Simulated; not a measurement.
# Simulated XPS, UPS and emission spectra of MnO2, part 2 of 5

Aim: the valence spectrum of MnO2 from He I to hard X-rays, and which orbitals make each feature.

DFT, PBE, plane-wave PAW, default files, scalar-relativistic (the session's first sound run).

So far: Starting point; The base run.

In doubt: warnings of the run leave room for a lower electronic state, so energies may not be the lowest and differences between runs may mislead.

### 2. The base run (continued)

The intensity has structure finer than the step of the table below, so its rows give means over 1 eV, whole bins alone (the curve runs from -21.6 to 1.43 eV). Peaks (eV: height): Mn L-alpha -18.1: 13.0, -2.2: 100.0; O K -4.0: 99.9, -1.7: 85.6; O K, E along x -6.4: 80.7, -4.1: 92.0, -1.6: 104; O K, E along y -6.4: 80.7, -4.1: 92.0, -1.6: 104; O K, E along z -3.9: 116.

Shapes are the site's partial DOS without matrix elements, which overweights lines from ligand s bands. Table of intensity by emission energy less the core level's binding energy, zero at the Fermi level; means over each step; values in % of the unpolarised maximum:

```
emission energy less the core level's binding energy (eV)  Mn L-alpha    O K  O K, E along x  O K, E along y  O K, E along z
                                                      -21       0.668  0.143           0.149           0.149           0.131
                                                      -20        1.66  0.300           0.327           0.327           0.246
                                                      -19        6.10  0.768           0.853           0.853           0.599
                                                      -18        11.8  0.898            1.02            1.02           0.649
                                                      -17        4.58  0.383           0.426           0.426           0.296
                                                      -16        1.30  0.252           0.258           0.258           0.240
                                                      -15       0.789  0.269           0.269           0.269           0.268
                                                      -14       0.693  0.320           0.318           0.318           0.324
                                                      -13       0.737  0.404           0.400           0.400           0.410
                                                      -12       0.887  0.535           0.532           0.532           0.542
                                                      -11        1.18  0.758           0.759           0.759           0.758
                                                      -10        1.79   1.19            1.21            1.21            1.16
                                                       -9        3.48   2.44            2.63            2.63            2.07
                                                       -8        13.2   11.6            14.1            14.1            6.59
                                                       -7        48.2   53.1            57.4            57.4            44.4
                                                       -6        77.6   84.7            74.4            74.4             105
                                                       -5        72.5   81.1            68.1            68.1             107
                                                       -4        80.1   96.1            87.9            87.9             112
                                                       -3        87.2   78.0            72.4            72.4            89.0
                                                       -2        94.9   78.3            88.8            88.8            57.4
                                                       -1        60.3   62.6            82.0            82.0            23.7
                                                        0        29.0   22.7            32.3            32.3            3.51
```

The broadened DOS, unweighted empty DOS by E, zero at the Fermi level; read off at these points:

```csv
E (eV),"broadened DOS, unweighted empty DOS (states/eV/cell)"
-0.750,9.5e-6
-0.500,7.9e-4
-0.250,0.0214
0.000,0.246
0.250,1.19
0.500,2.90
0.750,4.53
1.000,5.35
1.075,5.38
1.250,4.85
1.500,3.60
1.750,3.42
2.000,4.04
2.175,4.27
2.250,4.26
2.500,3.99
2.750,3.42
3.000,2.93
3.250,2.42
3.500,2.12
3.750,2.11
4.000,1.85
4.250,1.47
4.500,0.873
4.750,0.310
5.000,0.0818
5.250,0.0141
5.500,9.9e-4
5.750,2.6e-5
6.000,0
6.250,0
6.500,0
6.750,0
7.000,2.2e-5
7.250,5.9e-4
7.500,0.00588
7.750,0.0237
8.000,0.0551
8.250,0.0974
8.500,0.143
8.750,0.186
9.000,0.231
9.250,0.279
9.500,0.333
9.750,0.393
10.000,0.465
10.250,0.551
10.500,0.664
10.750,0.840
11.000,1.10
11.250,1.40
```

The spectra weight each projected shell by its atomic cross section (Dirac–Hartree–Slater) and angular factor, for unpolarised light with the analyser at 54.7° from the beam. Broadening, on top of any smearing of the DOS itself: a Gaussian of 0.1 eV and a Lorentzian of 0.1 eV plus 0.03 times the binding energy (full widths), Fermi edge at 77 K. Curves are cut 10 eV under the photon energy, above any shell that the free atom's threshold puts out of reach, or at the lower edge of the window: 21.6 eV at 100 eV, 21.6 eV at 900 eV, 21.6 eV at 1486.7 eV and 21.6 eV at 9251.7 eV. A star in tables and legends marks shells that hold the states left over by the projection (0.5 % of the filled ones), a stand-in for orbitals that the files don't project on. Dipole terms alone, which is rough above 3 keV; no background, satellites or final-state effects.

How the area divides among the shells (%):

| shell | 100 eV | 900 eV | 1486.7 eV | 9251.7 eV |
| --- | --- | --- | --- | --- |
| Mn 4s | 0.1 | 1.3 | 2.2 | 9.7 |
| Mn 3d | 50.1 | 35.8 | 26.7 | 4.1 |
| O 2s | 12.5 | 48.5 | 60.0 | 83.4 |
| O 2p | 37.2 | 14.3 | 11.0 | 2.5 |

Cross sections used, in Mb an electron:

```csv
shell,100 eV,900 eV,1486.7 eV,9251.7 eV
Mn 4s,0.025,7.8e-4,3.0e-4,4.9e-6
Mn 3d,0.71,0.0017,2.8e-4,1.6e-7
O 2s,0.26,0.0034,9.4e-4,4.8e-6
O 2p,0.29,3.7e-4,6.3e-5,5.3e-8
```

At this lattice the functional leaves a pressure of 5.7 GPa, which widens the bands against the functional's own equilibrium. At the Fermi level the DOS is 0.09 states/eV a cell, a small value.

### 3. With a Hubbard U

This step: DFT, PBE+U, plane-wave PAW, default files, scalar-relativistic.

Semilocal functionals spread d and f electrons too much; a Hubbard U localises them.

Input file input.yaml:

```yaml
crystal:
  lattice:
    - [4.3983, 0.0, 0.0]
    - [0.0, 4.3983, 0.0]
    - [0.0, 0.0, 2.873]
  atoms:
    - { symbol: Mn, position: [0.5, 0.5, 0.5], spin: 4.0 }
    - { symbol: Mn, position: [0.0, 0.0, 0.0], spin: 4.0 }
    - { symbol: O, position: [0.80515, 0.19485, 0.5] }
    - { symbol: O, position: [0.69485, 0.69485, 0.0] }
    - { symbol: O, position: [0.19485, 0.80515, 0.5] }
    - { symbol: O, position: [0.30515, 0.30515, 0.0] }
magnetization:
  spin_polarized: true
kpoints:
  mp_grid: { grid: [6, 6, 8] }
  band_path:
    path:
      - [[0.0, 0.0, 0.0], [0.0, 0.5, 0.0], [0.5, 0.5, 0.0], [0.0, 0.0, 0.0], [0.0, 0.0, 0.5], [0.0, 0.5, 0.5], [0.5, 0.5, 0.5], [0.0, 0.0, 0.5]]
      - [[0.0, 0.5, 0.0], [0.0, 0.5, 0.5]]
      - [[0.5, 0.5, 0.0], [0.5, 0.5, 0.5]]
    npoints: 10
scf:
  occupations: { method: fermi_dirac, width: 0.02 }
  n_extra_bands: 16
hamiltonian:
  xc: pbe
  pseudopotentials: { kind: paw }
  hubbard: [{ species: Mn, l: d, u_eff: 3.9 }]
output:
  forces: true
  stress: true
  dos:
    projected: true
    de: 0.05
    e_range: [-36, 12]
    nscf_kmesh: { grid: [10, 10, 14] }
  fatbands: true
```

Command:

```
$ dft run input.yaml --threads 2 --pin off --max-ram 4096MiB --backend cpu --events-out ev --progress --plain --runs-dir out
```

Numbers of over 12 decimals in the logs are rounded to 6 here.

Log:

```text
Mn: projections on atomic orbitals take those of the free atom [Ne] 3s2 3p6 3d5 4s2, of charge +0.00 (hamiltonian.pseudopotentials.projection_atoms); the dataset's partial waves leave at most 9.0e-7 of an orbital's norm unspanned inside its sphere
O: projections on atomic orbitals take those of the free atom [He] 2s2 2p4, of charge +0.00 (hamiltonian.pseudopotentials.projection_atoms); the dataset's partial waves leave at most 1.9e-8 of an orbital's norm unspanned inside its sphere
[...]
Crystal: 6 atoms, lattice volume = 55.578 Å³
Basis set: ecut = 420 eV, 1073 PW (Γ), exchange–correlation on 60×60×40 points (8 copies of the dense FFT grid, shifted against one another)
Bands: 43, of which v1, the nominal top of the filled ones, is band 27 counted from 1 (26 counted from 0)
Symmetry: 16 space group operations
[...]
k-points: 50 of 288
[...]
Starting moments: Σ|m| = 8 μB on 2 of 6 sites
[...]
SCF iter   1: F=—  HF=-10061.968167 eV  |F-HF|=—  |Δ(HF+E_count)|=         —  Δρ=9.50e-2 (↑9.50e-2 ↓8.92e-2)  dr2=1.58e1  dr2_m=4.69e-1  M=6.356 μB ∫|m|=7.759 μB  β_m=0.30  ethr=3.10e-3  ⟨swp⟩=5.4  Hψ=16092  notcnv=0  defer=9
[...]
SCF iter  11: F=—  HF=-10062.118509 eV  |F-HF|=—  |Δ(HF+E_count)|=   1.77e-2  Δρ=1.05e-2 (↑1.05e-2 ↓5.00e-3)  dr2=1.44e-2  dr2_m=3.06e-2  M=6.010 μB ∫|m|=7.038 μB  β_m=0.30  ethr=2.73e-6  ⟨swp⟩=2.8  Hψ=6458  notcnv=0  defer=858
[...]
spin-set hold released at iteration 11 (site moments contracting): the magnetisation degrees of freedom join the quasi-Newton model from the next iteration; the mixer history was flushed
SCF iter  12: F=—  HF=-10062.128807 eV  |F-HF|=—  |Δ(HF+E_count)|=   1.03e-2  Δρ=7.15e-3 (↑7.15e-3 ↓5.92e-3)  dr2=1.07e-3  dr2_m=2.16e-2  M=6.015 μB ∫|m|=7.000 μB  β_m=0.65  ethr=2.73e-6  ⟨swp⟩=2.1  Hψ=7085  notcnv=0  defer=860
[...]
SCF iter  18: F=-10062.162509 eV  HF=-10062.162509 eV  |F-HF|=1.21e-9  |Δ(HF+E_count)|=   6.52e-8  Δρ=6.46e-6 (↑4.68e-6 ↓6.46e-6)  dr2=3.66e-8  dr2_m=6.86e-9  M=6.015 μB ∫|m|=6.688 μB  ethr=1.85e-10  ⟨swp⟩=8.1  Hψ=21670  notcnv=0
SCF 1 converged in 18 iterations: F = -10062.162509 eV  dr2 = 3.66e-8
[...]
NSCF: frozen V_eff on 93 k-points
[...]
SCF converged after 18 iterations
Magnetization: 6.0150 μB (30.0075 up, 23.9925 down)
Absolute magnetization: 6.7173 μB (∫|ρ↑−ρ↓|, with the PAW one-centre terms)
[...]
Per-site moments (μB) at R_I (Å): [(2.640227, 0.775287), (2.640227, 0.775287), (-0.035796, 0.775287), (-0.035796, 0.775287), (-0.035796, 0.775287), (-0.035796, 0.775287)]
Free energy (F): -10062.162509 eV
[...]
Internal energy: -10062.162181 eV  (E = F + TS)
E sigma→0 (E₀):  -10062.162345 eV
Entropy (-TS):   -0.000329 eV (-0.055 meV/atom)
Fermi energy:    10.591209 eV
[...]
--- Forces (eV/Å), atoms counted from 1 ---
  atom   1  Mn     0.00000000     0.00000000     0.00000000
  atom   2  Mn     0.00000000    -0.00000000     0.00000000
  atom   3  O     -0.04810227     0.04810227     0.00000000
  atom   4  O      0.04810227     0.04810227     0.00000000
  atom   5  O      0.04810227    -0.04810227     0.00000000
  atom   6  O     -0.04810227    -0.04810227     0.00000000
  max |Σ_I F_I| component: 2.78e-17 eV/Å
--- Stress (GPa, compression-positive) ---
        9.137649       0.000000       0.000000
        0.000000       9.137649       0.000000
        0.000000       0.000000      13.490898
  P = ⅓ Tr σ = 10.5887 GPa (105.887 kbar)
--- Band table (eV; the first three rows and the last of 100) ---
  k-point 0 ↑: bands = [... 23 lower, 7.0214, 7.5607, 9.4466, 9.6700, 9.9753, 9.9753, 10.2367, 10.5419, ... 12 higher]
  k-point 1 ↑: bands = [... 23 lower, 7.3619, 7.4412, 9.1200, 9.6184, 10.0068, 10.0068, 10.3617, 10.5824, ... 12 higher]
  k-point 2 ↑: bands = [... 23 lower, 7.8570, 7.8570, 8.4426, 9.4828, 9.9184, 10.0281, 10.0281, 11.1205, ... 12 higher]
  k-point 49 ↓: bands = [... 23 lower, 9.5752, 13.1157, 13.1157, 13.4771, 13.4771, 13.5311, 13.5311, 14.3868, ... 12 higher]
Occupation matrices written to <dir>
```

Elapsed: 38 s, on 2 threads of Arm Neoverse V2, shared host; peak memory 0.7 GiB.

This step gave:

* free energy: -10062.1625 eV
* energy at zero smearing: -10062.1623 eV
* Fermi energy: 10.59 eV
* magnetization: 6.015 μB
* absolute magnetization: 6.717 μB
* site moments: 2.640, 2.640, -0.03580, -0.03580, -0.03580, -0.03580 μB
* pressure: 10.59 GPa
* share of occupied states in no projected shell: 0.005 of the occupied states in the window
* DOS at the Fermi level: 0.1055 states/eV/cell

The electronic bands at the labelled points (eV, zero at the Fermi level; # counts the bands kept):

```csv
point,up #17,up #18,up #19,up #20,down #9,down #10,down #11,down #12
Γ,-0.67,-0.41,-0.10,2.87,-1.38,-0.64,-0.64,0.05
halfway,-1.03,-0.36,0.91,2.75,-1.77,-1.65,-0.98,-0.25
X,-0.86,-0.86,2.30,2.30,-2.47,-2.47,-0.85,-0.85
halfway,-0.41,-0.41,1.87,1.87,-2.37,-2.37,-1.25,-1.25
M,-0.21,-0.21,1.36,1.36,-2.18,-2.18,-1.64,-1.64
halfway,-0.49,-0.29,0.91,2.67,-1.97,-1.93,-1.30,-0.52
Γ,-0.67,-0.41,-0.10,2.87,-1.38,-0.64,-0.64,0.05
halfway,-0.61,-0.61,0.48,2.03,-2.76,-1.76,-1.76,-0.54
Z,-0.41,-0.41,1.27,1.27,-2.54,-2.54,-1.94,-1.94
halfway,-0.38,-0.38,0.49,0.49,-2.23,-2.23,-1.83,-1.83
R,-0.37,-0.37,0.12,0.12,-2.36,-2.36,-1.23,-1.23
halfway,-0.44,-0.44,0.69,0.69,-1.79,-1.79,-1.14,-1.14
A,-0.64,-0.64,1.84,1.84,-1.34,-1.34,-1.07,-1.07
halfway,-0.58,-0.27,0.04,1.76,-1.97,-1.90,-1.81,-1.36
Z,-0.41,-0.41,1.27,1.27,-2.54,-2.54,-1.94,-1.94
jump to X,-0.86,-0.86,2.30,2.30,-2.47,-2.47,-0.85,-0.85
halfway,-0.69,-0.69,1.04,1.04,-2.44,-2.44,-1.01,-1.01
R,-0.37,-0.37,0.12,0.12,-2.36,-2.36,-1.23,-1.23
jump to M,-0.21,-0.21,1.36,1.36,-2.18,-2.18,-1.64,-1.64
halfway,-0.52,-0.52,1.86,1.86,-1.99,-1.99,-1.81,-1.81
A,-0.64,-0.64,1.84,1.84,-1.34,-1.34,-1.07,-1.07
```

Of the projections kept (Mn s, Mn d, O s, O p, not projected), the largest for each band there; the rest of the weight can lie on other orbitals:

| point | up #17 | up #18 | up #19 | up #20 | down #9 | down #10 | down #11 | down #12 |
| --- | --- | --- | --- | --- | --- | --- | --- | --- |
| Γ | O p 0.99 | Mn d 0.77 | O p 0.99 | O p 0.60 | O p 0.99 | O p 0.99 | O p 0.99 | O p 0.97 |
| X | O p 0.89 | O p 0.89 | O p 0.54 | O p 0.54 | O p 0.90 | O p 0.90 | O p 0.95 | O p 0.95 |
| M | O p 0.84 | O p 0.84 | Mn d 0.54 | Mn d 0.54 | O p 0.76 | O p 0.76 | O p 0.98 | O p 0.98 |
| Γ | O p 0.99 | Mn d 0.77 | O p 0.99 | O p 0.60 | O p 0.99 | O p 0.99 | O p 0.99 | O p 0.97 |
| Z | O p 0.82 | O p 0.82 | Mn d 0.53 | Mn d 0.53 | O p 0.85 | O p 0.85 | O p 0.88 | O p 0.88 |
| R | O p 0.74 | O p 0.74 | Mn d 0.66 | Mn d 0.66 | O p 0.76 | O p 0.76 | O p 0.99 | O p 0.99 |

The DOS has structure finer than the step of the table below, so its rows give means over 1 eV, whole bins alone (the curve runs from -21.1 to 11.9 eV). Peaks (eV: height): total -17.5: 14.6, -5.1: 7.16, -1.4: 6.96, 2.7: 8.76; O 2p -5.5: 3.50, -3.2: 4.29, -1.4: 5.97, -0.6: 5.23; Mn 3d -5.2: 4.19, 2.3: 5.11, 2.7: 6.28, 3.1: 4.47; O 2s -17.5: 13.2; Mn 4s -18.5: 0.417, -6.1: 0.133.

* holds the states left over by the projection beside any projected weight of its own. DOS against E, zero at the Fermi level; means over each step; values in states/eV/cell:

```csv
E (eV),total,O 2p,Mn 3d,O 2s,Mn 4s,Mn 4p*
-20,0.0134,4.1e-5,5.8e-5,0.00815,0.00514,9.4e-6
-19,1.08,0.0128,0.0184,0.767,0.275,0.00388
-18,4.28,0.0437,0.264,3.69,0.245,0.0221
-17,2.63,0.0136,0.186,2.41,0.00369,0.0128
-16,0,0,0,0,0,0
-15,0,0,0,0,0,0
-14,0,0,0,0,0,0
-13,0,0,0,0,0,0
-12,0,0,0,0,0,0
-11,0,0,0,0,0,0
-10,0,0,0,0,0,0
-9,0,0,0,0,0,0
-8,0.732,0.309,0.399,0.00856,0.0122,0.00289
-7,2.11,0.909,1.16,0.00899,0.0262,0.0102
-6,4.59,2.45,2.00,0.0286,0.0910,0.0250
-5,6.03,2.76,3.13,0.0467,0.0577,0.0347
-4,3.85,2.53,1.17,0.0536,0.0538,0.0437
-3,4.17,3.21,0.810,0.0423,0.0276,0.0716
-2,3.21,2.62,0.518,0.0303,0.0151,0.0356
-1,4.42,3.89,0.469,0.0253,0.00560,0.0361
0,1.13,0.823,0.265,0.0346,0.00103,0.00955
1,1.00,0.381,0.518,0.0874,0.00323,0.0143
2,3.57,0.725,2.72,0.0875,0.0112,0.0297
3,5.65,1.48,4.00,0.106,0.0130,0.0466
4,2.26,0.640,1.51,0.0753,0.00683,0.0253
5,1.24,0.479,0.729,0.0151,0.00125,0.0118
6,0.0297,0.0121,0.0172,1.3e-4,3.5e-5,2.8e-4
7,0,0,0,0,0,0
8,0.0159,4.1e-4,2.0e-5,0.00578,0.00938,3.5e-4
9,0.160,0.00916,6.1e-4,0.0480,0.0951,0.00748
10,0.357,0.0302,0.00183,0.0753,0.213,0.0370
11,0.774,0.0590,0.00396,0.0878,0.401,0.223
```

Side by side:

```csv
quantity,this run,base run,difference
DOS at the Fermi level (states/eV/cell),0.1055,0.0936,0.0119
```

(Part 2 of 5 ends here.)

[Logs are printed without paths, hosts, clocks, repeated set-up lines and the standing remarks that a program may print on its own settings, such as how far it seeks lower states.]

[Hosts, paths, dates, database ids (printed as entryN), source tags and the programs' standing remarks are cut or masked in the printed files.]

[Maps of the electrostatic potential energy from the program leave out the sawtooth potential of an applied field or a dipole correction, so their vacuum need not be flat; work functions include it.]

[Peak lists hold at most the 14 tallest peaks of each spectrum; further lines can be left out.]
